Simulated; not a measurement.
## LuP (Fm-3m): vibrational entropy S against temperature, fitted and tested on a withheld row

System: LuP (Fm-3m), 1 Lu and 1 P in the cell. Cell as run: a = 3.852, b = 3.852, c = 3.852 Å, angles 60.0, 60.0, 60.0°, 2 atoms. From the study “LuP (Fm-3m): phonons and vibrational spectra”.

Method: DFT PBEsol, scalar-relativistic, plane waves, PAW; PAW set soft_1. Settings shared by all rows: cutoff 420 eV, 16×16×16 k-mesh, 4×4×4 q-mesh, Methfessel-Paxton occupations, smearing width 0.2 eV, PAW set soft 1. Spin-orbit coupling is left out, which can matter for the heavy elements here. These are harmonic frequencies at zero temperature: anharmonic shifts, linewidths and thermal expansion are left out.

Harmonic thermodynamic functions per atom, from the density of states. Interpolated from a 4×4×4 q mesh.

Results; the value marked ? is withheld:

```
temperature (K)  vibrational entropy S (J/mol-atom/K)
              0                                  0.00
             50                                  3.13
            100                                 10.09
            200                                 22.25
            300                                 31.12
            400                                 37.83
            500                                     ?
            600                                 47.60
            700                                 51.37
            800                                 54.65
            900                                 57.55
           1000                                 60.16
```

**Question.** What vibrational entropy S should the row at temperature = 500 K hold? Fit a suitable law to the other rows.

**Law.** At high temperature the harmonic entropy is S = 3R [ln(T/θ₀) + 1] + b/T², with kθ₀ the geometric mean of ħω, so S − 3R ln T is a straight line in 1/T² (3R = 24.943 J/(mol K), T in K). Only rows from 300 K up are used. In symbols, S − 3R ln T = c0 + c1 (10⁴/T²), with vibrational entropy S in J/mol-atom/K.

**Fit.** Least squares on 7 rows: the means are 0.0371096 for 10⁴/T² and -111.874 for S − 3R ln T; the sums about the means are Sxx = 0.00829651 and Sxy = 0.0815629. So c1 = Sxy/Sxx = 9.831 and c0 = -111.874 − c1 × 0.0371096 = -112.239.

```
temperature (K)    10⁴/T²  S − 3R ln T  computed     fit  computed − fit
            300   0.11111    -111.1517     31.12  31.125          -0.005
            400    0.0625    -111.6175     37.83  37.823           0.007
            600  0.027778    -111.9612     47.60  47.595           0.005
            700  0.020408    -112.0362     51.37  51.368           0.002
            800  0.015625    -112.0869     54.65  54.652          -0.002
            900  0.012346    -112.1249     57.55  57.557          -0.007
           1000      0.01    -112.1429     60.16  60.162          -0.002
```

The intercept is 3R (1 − ln θ₀), so θ₀ = exp(1 − c0/3R) = 245 K, or 170 cm⁻¹.

**Prediction.** At temperature = 500 K, 10⁴/T² = 0.04, the fit gives S − 3R ln T = -111.8458, so the law predicts 43.168 J/mol-atom/K. The computed value is 43.17 J/mol-atom/K, within one unit of its last digit of the prediction. The row lies between fitted rows, so this is an interpolation.

Run time: 15 min on 4 threads of Arm Neoverse V1, shared host (DFPT phonons, PBEsol, LuP, 2 atoms, k-mesh 16×16×16, cutoff 420 eV, q-mesh 4×4×4).

[Logs are printed without paths, hosts, clocks, repeated set-up lines and the standing remarks that a program may print on its own settings, such as how far it seeks lower states.]

[Hosts, paths, dates, database ids (printed as entryN), source tags and the programs' standing remarks are cut or masked in the printed files.]
